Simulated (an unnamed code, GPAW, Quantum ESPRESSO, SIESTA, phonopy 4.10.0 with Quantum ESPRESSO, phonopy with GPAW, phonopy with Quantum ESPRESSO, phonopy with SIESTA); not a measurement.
# SiO2 (P4_2/mnm): modes at Γ in several programs

Aim: the zone-centre modes of SiO2 (P4_2/mnm) from the forces on displaced atoms, in more than one program.

Main program and level: Quantum ESPRESSO 7.5; DFT LDA, plane waves, GBRV ultrasoft pseudopotentials (first level).

**1. Starting point**

The structure is tetragonal, space group P4_2/mnm (No. 136). Conventional cell: a = 4.233 Å, b = 4.233 Å, c = 2.693 Å, α = 90.00°, β = 90.00°, γ = 90.00°. Nearest to Si lie 6 O at 1.78 to 1.84 Å. Nearest to O lie 3 Si at 1.78 to 1.84 Å. Farther neighbours and most contacts between anions are not listed.

**2. A probe with smearing**

A cheap run with smearing and empty bands tells whether the crystal has a gap, which sets the smearing width and the k meshes later on.

This step: DFT LDA, scalar-relativistic, plane waves, PAW; PAW set soft_1 (unnamed code).

The input, input.yaml:

```yaml
crystal:
  lattice:
    - [4.233169, 0.0, 0.0]
    - [0.0, 4.233169, 0.0]
    - [0.0, 0.0, 2.693495]
  atoms:
    - { symbol: Si, position: [0.5, 0.5, 0.5] }
    - { symbol: Si, position: [0.0, 0.0, 0.0] }
    - { symbol: O, position: [0.693161, 0.693161, 0.0] }
    - { symbol: O, position: [0.193161, 0.806839, 0.5] }
    - { symbol: O, position: [0.306839, 0.306839, 0.0] }
    - { symbol: O, position: [0.806839, 0.193161, 0.5] }
kpoints:
  mp_grid: { grid: [4, 4, 6] }
hamiltonian:
  xc: lda
  pseudopotentials: { kind: paw, paw: { folder: soft_1 }, xc_functional: pbe }
scf:
  occupations: { method: gaussian, width: 0.1 }
output:
  forces: true
  stress: true
  eigenvalues: true
```

Run with:

```sh
dft run input.yaml --threads 4 --pin off --max-ram 9216MiB --backend cpu --events-out ev --progress --plain --runs-dir out
```

Numbers of over 12 decimals in the logs are rounded to 6 here.

The log of the run:

```text
Engine: dft, aarch64-unknown-linux-gnu
Pseudopotentials: kind: paw
Pseudopotential: Si, paw, valence charge 4, recommended cutoff 420 eV (normal), soft_1/Si.paw
Pseudopotential: O, paw, valence charge 6, recommended cutoff 420 eV (normal), soft_1/O.paw
Functional definition: SPW92
  exchange = slater_x
  correlation = pw_c
Crystal: 6 atoms, lattice volume = 48.267 Å³
Basis set: ecut = 420 eV, 961 PW (Γ)
Bands: 22, of which v1, the nominal top of the filled ones, is band 16 counted from 1 (15 counted from 0)
Symmetry: 16 space group operations
Space group: P42/mnm (ITA 136), of the structure as read, at distance tolerance 3.6e-5 Å
k-points: 24 of 96
Non-local potential: Si, projectors of the file, l = 0: 2, l = 1: 2, l = 2: 1
Non-local potential: O, projectors of the file, l = 0: 2, l = 1: 2, l = 2: 1
PAW form: soft (Blöchl's): semilocal exchange-correlation on the pseudo side does not see the compensation charge
[...]
atom   1  Si     0.00000000    -0.00000000     0.00000000
  atom   2  Si    -0.00000000    -0.00000000    -0.00000000
  atom   3  O     -0.09720896    -0.09720896    -0.00000000
  atom   4  O     -0.09720896     0.09720896    -0.00000000
  atom   5  O      0.09720896     0.09720896     0.00000000
  atom   6  O      0.09720896    -0.09720896     0.00000000
  max |Σ_I F_I| component: 2.78e-17 eV/Å
--- Stress (GPa, compression-positive) ---
      -13.680209       0.000000       0.000000
        0.000000     -13.680209       0.000000
        0.000000       0.000000     -14.992775
  P = ⅓ Tr σ = -14.1177 GPa (-141.177 kbar)
--- Band table (eV; the first three rows and the last of 24) ---
  k-point 0: bands = [... 12 lower, 7.1235, 8.7901, 8.7901, 9.6594, 14.6728, 16.0135, 17.7625, 17.7625, ... 1 higher]
  k-point 1: bands = [... 12 lower, 6.0127, 8.5294, 8.5294, 9.3371, 15.8153, 17.7206, 19.1840, 19.1840, ... 1 higher]
  k-point 2: bands = [... 12 lower, 5.1074, 7.7421, 7.7421, 8.2982, 17.0329, 19.3171, 19.9237, 21.3488, ... 1 higher]
  k-point 23: bands = [... 12 lower, 7.9068, 7.9068, 8.1751, 8.1751, 16.3358, 16.3358, 20.0962, 20.0962, ... 1 higher]
[key lines of the parts left out:]
SCF converged after 7 iterations
Free energy (F): -3445.346116 eV
Fermi energy:    12.166102 eV
```

The job ended after 0.47 s (4 threads of Arm Neoverse V2, shared host; peak memory 0.29 GiB; 1.5 s of CPU time).

Worked out from the results:

| Quantity | Value |
| --- | --- |
| pressure | -14.12 GPa |
| gap on the k-mesh | 5.013 eV |
| volume per atom | 8.044 Å³ |

A gap of 5.0 eV opens on this mesh, so the crystal is taken as an insulator; the start stands at -14 GPa.

**3. Relaxing the cell, Quantum ESPRESSO LDA**

A level has its own equilibrium cell, which is sought here; levels that aren't relaxed below take the first one's cell. Plane waves with GBRV ultrasoft potentials: the basis doesn't move with the atoms and converges with the cutoff.

This step: DFT LDA, plane waves, GBRV ultrasoft pseudopotentials (Quantum ESPRESSO 7.5).

The input, relax.py:

```python
import os
import numpy as np
from ase.io import read, write
from ase.calculators.espresso import Espresso, EspressoProfile
from ase.constraints import FixSymmetry
from ase.optimize import BFGS
from ase.filters import FrechetCellFilter

def calculator(label):
    return Espresso(profile=EspressoProfile(command='mpirun -n 4 pw.x -nk 4', pseudo_dir=os.path.abspath('pseudo')), directory=label,
                    pseudopotentials={'Si': 'Si.upf', 'O': 'O.upf'}, kpts=(6, 6, 8),
                    input_data=dict(ecutwfc=61.0, ecutrho=366.0, occupations='smearing', smearing='gaussian', degauss=0.002, conv_thr=1e-10,
                                    mixing_beta=0.7, electron_maxstep=200, tprnfor=True, tstress=True))

atoms = read('POSCAR')
atoms.set_constraint(FixSymmetry(atoms, symprec=1e-3))
atoms.calc = calculator('relax')
opt = BFGS(FrechetCellFilter(atoms), trajectory='relax.traj')
if not opt.run(fmax=0.002, steps=80):
    raise RuntimeError('relaxation not converged')
print('cell', atoms.cell.cellpar().round(4), 'volume per atom', round(atoms.get_volume() / len(atoms), 4))
```

The input, POSCAR:

```
Si O 
 1.0000000000000000
     4.2331690000000002    0.0000000000000000    0.0000000000000000
     0.0000000000000000    4.2331690000000002    0.0000000000000000
     0.0000000000000000    0.0000000000000000    2.6934950000000000
 Si  O  
   2   4
Direct
  0.5000000000000000  0.5000000000000000  0.5000000000000000
  0.0000000000000000  0.0000000000000000  0.0000000000000000
  0.6931610000000000  0.6931610000000000  0.0000000000000000
  0.1931610000000000  0.8068390000000000  0.5000000000000000
  0.3068390000000000  0.3068390000000000  0.0000000000000000
  0.8068390000000000  0.1931610000000000  0.5000000000000000
```

Run with:

```sh
python relax.py
```

The log of the run:

```text
[banners, grids, parts of the stress and lines that vanish by symmetry left out]
[clock times left out]
Step          Energy          fmax
BFGS:    0    -2028.377498        0.720459
BFGS:    1    -2028.396419        0.636266
BFGS:    2    -2028.458764        0.358515
BFGS:    3    -2028.464623        0.239784
[...]
BFGS:    7    -2028.471312        0.010855
BFGS:    8    -2028.471319        0.000430
cell [ 4.1581  4.1581  2.6628 90.     90.     90.    ] volume per atom 7.6733
```

Step by step:

```tsv
step	energy less that of the first step (eV)	largest force (eV/Å)	volume (Å³)
1	0.0000	0.1200	48.27
2	-0.0189	0.0377	48.03
3	-0.0813	0.3630	46.44
4	-0.0871	0.2430	46.29
5	-0.0917	0.0035	46.10
6	-0.0919	0.0106	46.10
7	-0.0937	0.0339	46.06
8	-0.0938	0.0111	46.04
9	-0.0938	0.0004	46.04
```

```tsv
conventional cell, symmetrised	before	after	change
a (Å)	4.233	4.158	-1.8 %
b (Å)	4.233	4.158	-1.8 %
c (Å)	2.693	2.663	-1.1 %
volume (Å³/atom)	8.04	7.67	-4.6 %
```

The relaxed structure:

```
Si O
1.0
     4.15808    0.00000    0.00000
     0.00000    4.15808    0.00000
     0.00000    0.00000    2.66284
Si O
2 4
Direct
  0.50000 0.50000 0.50000
  0.00000 0.00000 0.00000
  0.69444 0.69444 0.00000
  0.19444 0.80556 0.50000
  0.30556 0.30556 0.00000
  0.80556 0.19444 0.50000
```

Numbers from this step:

* volume per atom: 7.673 Å³

The cutoff is raised for this step, since the stress converges more slowly than the forces and a low one would shrink the cell.

**4. Displaced cells, Quantum ESPRESSO LDA (own cell)**

At the zone centre all cells move alike, so single atoms of the unit cell are moved, by 0.02 Å along the few directions that symmetry leaves unlike.

The input, forces.py:

```python
import os
import numpy as np
from ase.io import read, write
from ase.calculators.espresso import Espresso, EspressoProfile
from glob import glob

def calculator(label):
    return Espresso(profile=EspressoProfile(command='mpirun -n 4 pw.x -nk 4', pseudo_dir=os.path.abspath('pseudo')), directory=label,
                    pseudopotentials={'Si': 'Si.upf', 'O': 'O.upf'}, kpts=(6, 6, 8),
                    input_data=dict(ecutwfc=45.0, ecutrho=270.0, occupations='smearing', smearing='gaussian', degauss=0.002, conv_thr=1e-10,
                                    mixing_beta=0.7, electron_maxstep=200, tprnfor=True, tstress=False))

forces = []
for name in sorted(glob('POSCAR-*')):
    atoms = read(name, format='vasp')
    atoms.calc = calculator(name.replace('POSCAR', 'disp'))
    forces.append(atoms.get_forces())
    print(name, 'energy', round(atoms.get_potential_energy(), 6), 'eV  largest force', round(float(abs(forces[-1]).max()), 5), 'eV/A', flush=True)
np.save('forces.npy', np.array(forces))
```

The input, POSCAR:

```
Si O 
 1.0000000000000000
     4.1580826000000002    0.0000000000000000    0.0000000000000000
     0.0000000000000000    4.1580826000000002    0.0000000000000000
     0.0000000000000000    0.0000000000000000    2.6628378000000001
 Si  O  
   2   4
Direct
  0.5000000000000000  0.5000000000000000  0.5000000000000000
  0.0000000000000000  0.0000000000000000  0.0000000000000000
  0.6944362999999999  0.6944362999999999  0.0000000000000000
  0.1944363000000000  0.8055637000000000  0.5000000000000000
  0.3055637000000000  0.3055637000000000  0.0000000000000000
  0.8055637000000000  0.1944363000000000  0.5000000000000000
```

The input, displace.py:

```python
import phonopy
from phonopy.interface.calculator import read_crystal_structure, write_supercells_with_displacements

cell, info = read_crystal_structure('POSCAR', interface_mode='vasp')
ph = phonopy.Phonopy(cell, supercell_matrix=[1, 1, 1], primitive_matrix='P')
ph.generate_displacements(distance=0.02)
write_supercells_with_displacements('vasp', ph.supercell, ph.supercells_with_displacements)
ph.save('phonopy_disp.yaml')
print(len(ph.supercells_with_displacements), 'displaced supercells of', len(ph.supercell), 'atoms')
```

Run with:

```sh
python displace.py
python forces.py
```

The log of the run:

```text
POSCAR-001 energy -2028.424808 eV  largest force 0.5449 eV/A
POSCAR-002 energy -2028.426443 eV  largest force 0.3776 eV/A
POSCAR-003 energy -2028.42633 eV  largest force 0.38432 eV/A
```

The largest force components lie between 0.38 and 0.54 eV/Å. The forces are taken at 45 Ry, well under the cutoff of the relaxation, so they carry a larger basis error.

**5. From forces to phonons, Quantum ESPRESSO LDA (own cell)**

Forces over shifts give the constants, symmetry fills in the rest, and the drift of the forces is removed so that the acoustic modes vanish at Γ.

The input, phonons.py:

```python
import numpy as np
import phonopy

ph = phonopy.load('phonopy_disp.yaml', produce_fc=False, is_nac=False)
f = np.load('forces.npy')
ph.forces = f - f.mean(axis=1, keepdims=True)
ph.produce_force_constants()
ph.symmetrize_force_constants()
ph.run_qpoints([[0, 0, 0]])
print('THz', np.round(ph.qpoints.frequencies[0], 3))
ph.set_irreps([0, 0, 0], degeneracy_tolerance=0.05)
ph.show_irreps()
```

Run with:

```sh
python phonons.py
```

The log of the run:

```text
THz [-0.     0.     0.     6.522 11.48  13.937 13.937 17.491 17.491 17.536
 17.536 17.676 19.701 22.582 22.706 24.659 24.659 28.385]

-------------------------------
  Irreducible representations
-------------------------------
q-point: [0. 0. 0.]
Point group: 4/mmm
Point group at q-point: 4/mmm

Original rotation matrices:

     1         2         3         4         5         6
 --------  --------  --------  --------  --------  --------
  1  0  0  -1  0  0   0 -1  0   0  1  0  -1  0  0   1  0  0
  0  1  0   0 -1  0   1  0  0  -1  0  0   0 -1  0   0  1  0
  0  0  1   0  0 -1   0  0  1   0  0 -1   0  0  1   0  0 -1

     7         8         9        10        11        12
 --------  --------  --------  --------  --------  --------
  0  1  0   0 -1  0   1  0  0  -1  0  0   0 -1  0   0  1  0
 -1  0  0   1  0  0   0 -1  0   0  1  0  -1  0  0   1  0  0
  0  0  1   0  0 -1   0  0 -1   0  0  1   0  0 -1   0  0  1

    13        14        15        16
 --------  --------  --------  --------
 -1  0  0   1  0  0   0  1  0   0 -1  0
  0  1  0   0 -1  0   1  0  0  -1  0  0
  0  0 -1   0  0  1   0  0 -1   0  0  1

Transformation matrix:

 1.000  0.000  0.000
 0.000  1.000  0.000
 0.000  0.000  1.000

Rotation matrices after transformation matrix:

     E         i        C4        S4        C2        sgh
 --------  --------  --------  --------  --------  --------
  1  0  0  -1  0  0   0 -1  0   0  1  0  -1  0  0   1  0  0
  0  1  0   0 -1  0   1  0  0  -1  0  0   0 -1  0   0  1  0
  0  0  1   0  0 -1   0  0  1   0  0 -1   0  0  1   0  0 -1

    C4        S4        C2'       sgv      C2''       sgd
 --------  --------  --------  --------  --------  --------
  0  1  0   0 -1  0   1  0  0  -1  0  0   0 -1  0   0  1  0
 -1  0  0   1  0  0   0 -1  0   0  1  0  -1  0  0   1  0  0
  0  0  1   0  0 -1   0  0 -1   0  0  1   0  0 -1   0  0  1

    C2'       sgv      C2''       sgd
 --------  --------  --------  --------
 -1  0  0   1  0  0   0  1  0   0 -1  0
  0  1  0   0 -1  0   1  0  0  -1  0  0
  0  0 -1   0  0  1   0  0 -1   0  0  1

Character table:

  1 (  -0.000): Not found. Try adjusting tolerance value in IRREPS.
    ( 3,   0.0) ( 3, 180.0) ( 1,   0.0) ( 1, 180.0) ( 1, 180.0) ( 1,   0.0)
    ( 1,   0.0) ( 1, 180.0) ( 1, 180.0) ( 1,   0.0) ( 1, 180.0) ( 1,   0.0)
    ( 1, 180.0) ( 1,   0.0) ( 1, 180.0) ( 1,   0.0)

  4 (   6.522): B1g
    ( 1,   0.0) ( 1,   0.0) ( 1, 180.0) ( 1, 180.0) ( 1,   0.0) ( 1,   0.0)
    ( 1, 180.0) ( 1, 180.0) ( 1,   0.0) ( 1,   0.0) ( 1, 180.0) ( 1, 180.0)
    ( 1,   0.0) ( 1,   0.0) ( 1, 180.0) ( 1, 180.0)

  5 (  11.480): B1u
    ( 1,   0.0) ( 1, 180.0) ( 1, 180.0) ( 1,   0.0) ( 1,   0.0) ( 1, 180.0)
    ( 1, 180.0) ( 1,   0.0) ( 1,   0.0) ( 1, 180.0) ( 1, 180.0) ( 1,   0.0)
    ( 1,   0.0) ( 1, 180.0) ( 1, 180.0) ( 1,   0.0)

  6 (  13.937): Eu
    ( 2,   0.0) ( 2, 180.0) ( 0,   0.0) ( 0,   0.0) ( 2, 180.0) ( 2,   0.0)
    ( 0,   0.0) ( 0,   0.0) ( 0,   0.0) ( 0,   0.0) ( 0,   0.0) ( 0,   0.0)
    ( 0,   0.0) ( 0,   0.0) ( 0,   0.0) ( 0,   0.0)

  8 (  17.491): Not found. Try adjusting tolerance value in IRREPS.
    ( 4,   0.0) ( 0,   0.0) ( 0,   0.0) ( 0,   0.0) ( 4, 180.0) ( 0,   0.0)
    ( 0,   0.0) ( 0,   0.0) ( 0,   0.0) ( 0,   0.0) ( 0,   0.0) ( 0,   0.0)
    ( 0,   0.0) ( 0,   0.0) ( 0,   0.0) ( 0,   0.0)

 12 (  17.676): A2g
    ( 1,   0.0) ( 1,   0.0) ( 1,   0.0) ( 1,   0.0) ( 1,   0.0) ( 1,   0.0)
    ( 1,   0.0) ( 1,   0.0) ( 1, 180.0) ( 1, 180.0) ( 1, 180.0) ( 1, 180.0)
    ( 1, 180.0) ( 1, 180.0) ( 1, 180.0) ( 1, 180.0)

 13 (  19.701): A2u
    ( 1,   0.0) ( 1, 180.0) ( 1,   0.0) ( 1, 180.0) ( 1,   0.0) ( 1, 180.0)
    ( 1,   0.0) ( 1, 180.0) ( 1, 180.0) ( 1,   0.0) ( 1, 180.0) ( 1,   0.0)
    ( 1, 180.0) ( 1,   0.0) ( 1, 180.0) ( 1,   0.0)

 14 (  22.582): A1g
    ( 1,   0.0) ( 1,   0.0) ( 1,   0.0) ( 1,   0.0) ( 1,   0.0) ( 1,   0.0)
    ( 1,   0.0) ( 1,   0.0) ( 1,   0.0) ( 1,   0.0) ( 1,   0.0) ( 1,   0.0)
    ( 1,   0.0) ( 1,   0.0) ( 1,   0.0) ( 1,   0.0)

 15 (  22.706): B1u
    ( 1,   0.0) ( 1, 180.0) ( 1, 180.0) ( 1,   0.0) ( 1,   0.0) ( 1, 180.0)
    ( 1, 180.0) ( 1,   0.0) ( 1,   0.0) ( 1, 180.0) ( 1, 180.0) ( 1,   0.0)
    ( 1,   0.0) ( 1, 180.0) ( 1, 180.0) ( 1,   0.0)

 16 (  24.659): Eu
    ( 2,   0.0) ( 2, 180.0) ( 0,   0.0) ( 0,   0.0) ( 2, 180.0) ( 2,   0.0)
    ( 0,   0.0) ( 0,   0.0) ( 0,   0.0) ( 0,   0.0) ( 0,   0.0) ( 0,   0.0)
    ( 0,   0.0) ( 0,   0.0) ( 0,   0.0) ( 0,   0.0)

 18 (  28.385): B2g
    ( 1,   0.0) ( 1,   0.0) ( 1, 180.0) ( 1, 180.0) ( 1,   0.0) ( 1,   0.0)
    ( 1, 180.0) ( 1, 180.0) ( 1, 180.0) ( 1, 180.0) ( 1,   0.0) ( 1,   0.0)
    ( 1, 180.0) ( 1, 180.0) ( 1,   0.0) ( 1,   0.0)
```

Numbers from this step:

```
highest optical zone-centre mode (no LO-TO term) : 946.8 cm⁻¹
lowest optical zone-centre mode                  : 217.5 cm⁻¹
```

No LO-TO term; unit eigenvectors of the mass-weighted matrix. Modes at Γ, with each element's share of the kinetic energy:

```tsv
mode	frequency (cm⁻¹)	Si %	O %
1	0.0	47	53
2	0.0	47	53
3	0.0	47	53
4	217.5	0	100
5	382.9	81	19
6	464.9	44	56
7	464.9	44	56
8	583.4	0	100
9	583.4	0	100
10	584.9	63	37
11	584.9	63	37
12	589.6	0	100
13	657.2	53	47
14	753.2	0	100
15	757.4	19	81
16	822.5	47	53
17	822.5	47	53
18	946.8	0	100
```

Displacements in mode 4 (217.5 cm⁻¹), the largest set to 1:
```
Si1  0.00  0.00  0.00
Si2  0.00  0.00  0.00
O3  -1.00  1.00  0.00
O4  -1.00 -1.00  0.00
O5   1.00 -1.00  0.00
O6   1.00  1.00  0.00
```

Displacements in mode 10 (584.9 cm⁻¹), the largest set to 1:
```
Si1  0.00 -0.95  0.00
Si2  0.31  1.00  0.00
O3  -0.25 -0.72  0.00
O4  -0.02  0.68  0.00
O5  -0.25 -0.72  0.00
O6  -0.02  0.68  0.00
```

The lowest optical mode at Γ lies at 218 cm⁻¹.

**6. Atoms to rest in the given cell, GPAW LDA**

The cell is kept, and the atoms are brought to rest at this level, so that the force constants belong to its own geometry. Plane waves don't move with the atoms and converge with the cutoff; the PAW setups add fixed atomic parts.

This step: DFT LDA, scalar-relativistic, plane waves, GPAW PAW setups (GPAW 26.7.0).

The input, relax.py:

```python
import os
import numpy as np
from ase.io import read, write
from gpaw import GPAW, PW, FermiDirac
from ase.constraints import FixSymmetry
from ase.optimize import BFGS

def calculator(label):
    return GPAW(mode=PW(650), xc='LDA', kpts={'size': (6, 6, 8), 'gamma': True}, occupations=FermiDirac(0.01),
                convergence={'forces': 1e-4, 'density': 1e-7}, maxiter=200, txt=label + '.txt')

atoms = read('POSCAR')
atoms.set_constraint(FixSymmetry(atoms, symprec=1e-3))
atoms.calc = calculator('relax')
opt = BFGS(atoms, trajectory='relax.traj')
if not opt.run(fmax=0.002, steps=80):
    raise RuntimeError('relaxation not converged')
print('cell', atoms.cell.cellpar().round(4), 'volume per atom', round(atoms.get_volume() / len(atoms), 4))
```

POSCAR is that of step 4.

Run with:

```sh
mpirun -n 4 gpaw python relax.py
```

The log of the run:

```text
[clock times left out]
Step          Energy          fmax
BFGS:    0      -52.419960        0.076298
BFGS:    1      -52.420211        0.038552
BFGS:    2      -52.420296        0.000138
cell [ 4.1581  4.1581  2.6628 90.     90.     90.    ] volume per atom 7.6733
cell [ 4.1581  4.1581  2.6628 90.     90.     90.    ] volume per atom 7.6733
cell [ 4.1581  4.1581  2.6628 90.     90.     90.    ] volume per atom 7.6733
cell [ 4.1581  4.1581  2.6628 90.     90.     90.    ] volume per atom 7.6733
```

No atom moved by 0.005 Å in the relaxation.

The free energy falls by 0.1 meV an atom, and the optimiser's largest gradient ends at 1.4e-4 eV/Å.

**7. Forces on displaced atoms, GPAW LDA**

The input, forces.py:

```python
import os
import numpy as np
from ase.io import read, write
from gpaw import GPAW, PW, FermiDirac
from glob import glob
from ase.parallel import parprint, world

def calculator(label):
    return GPAW(mode=PW(650), xc='LDA', kpts={'size': (6, 6, 8), 'gamma': True}, occupations=FermiDirac(0.01),
                convergence={'forces': 1e-4, 'density': 1e-7}, maxiter=200, txt=label + '.txt')

forces = []
for name in sorted(glob('POSCAR-*')):
    atoms = read(name, format='vasp')
    atoms.calc = calculator(name.replace('POSCAR', 'disp'))
    forces.append(atoms.get_forces())
    parprint(name, 'energy', round(atoms.get_potential_energy(), 6), 'eV  largest force', round(float(abs(forces[-1]).max()), 5), 'eV/A', flush=True)
if world.rank == 0:
    np.save('forces.npy', np.array(forces))
```

The input, POSCAR:

```
Si O 
 1.0000000000000000
     4.1580826000000002    0.0000000000000000    0.0000000000000000
     0.0000000000000000    4.1580826000000002    0.0000000000000000
     0.0000000000000000    0.0000000000000000    2.6628378000000001
 Si  O  
   2   4
Direct
  0.5000000000000000  0.5000000000000000  0.5000000000000000
  0.0000000000000000  0.0000000000000000  0.0000000000000000
  0.6948110000000000  0.6948110000000000  0.0000000000000000
  0.1948110000000000  0.8051890000000000  0.5000000000000000
  0.3051890000000000  0.3051890000000000  0.0000000000000000
  0.8051890000000000  0.1948110000000000  0.5000000000000000
```

displace.py is that of step 4.

Run with:

```sh
python displace.py
mpirun -n 4 gpaw python forces.py
```

The log of the run:

```text
POSCAR-001 energy -52.414085 eV  largest force 0.56466 eV/A
POSCAR-002 energy -52.415847 eV  largest force 0.38686 eV/A
POSCAR-003 energy -52.415752 eV  largest force 0.39157 eV/A
```

Worked out from the results:

| Property | Result |
| --- | --- |
| net force left over, by displaced cell | 1.00e-5, 6.00e-5, 5.00e-5 eV/Å |

The largest force components lie between 0.39 and 0.56 eV/Å.

[end of part 1 of 2]

[Host names and launcher messages were left out of these logs when they were recorded.]

[Logs are printed without paths, hosts, clocks, repeated set-up lines and the standing remarks that a program may print on its own settings, such as how far it seeks lower states.]

[Hosts, paths, dates, database ids (printed as entryN), source tags and the programs' standing remarks are cut or masked in the printed files.]
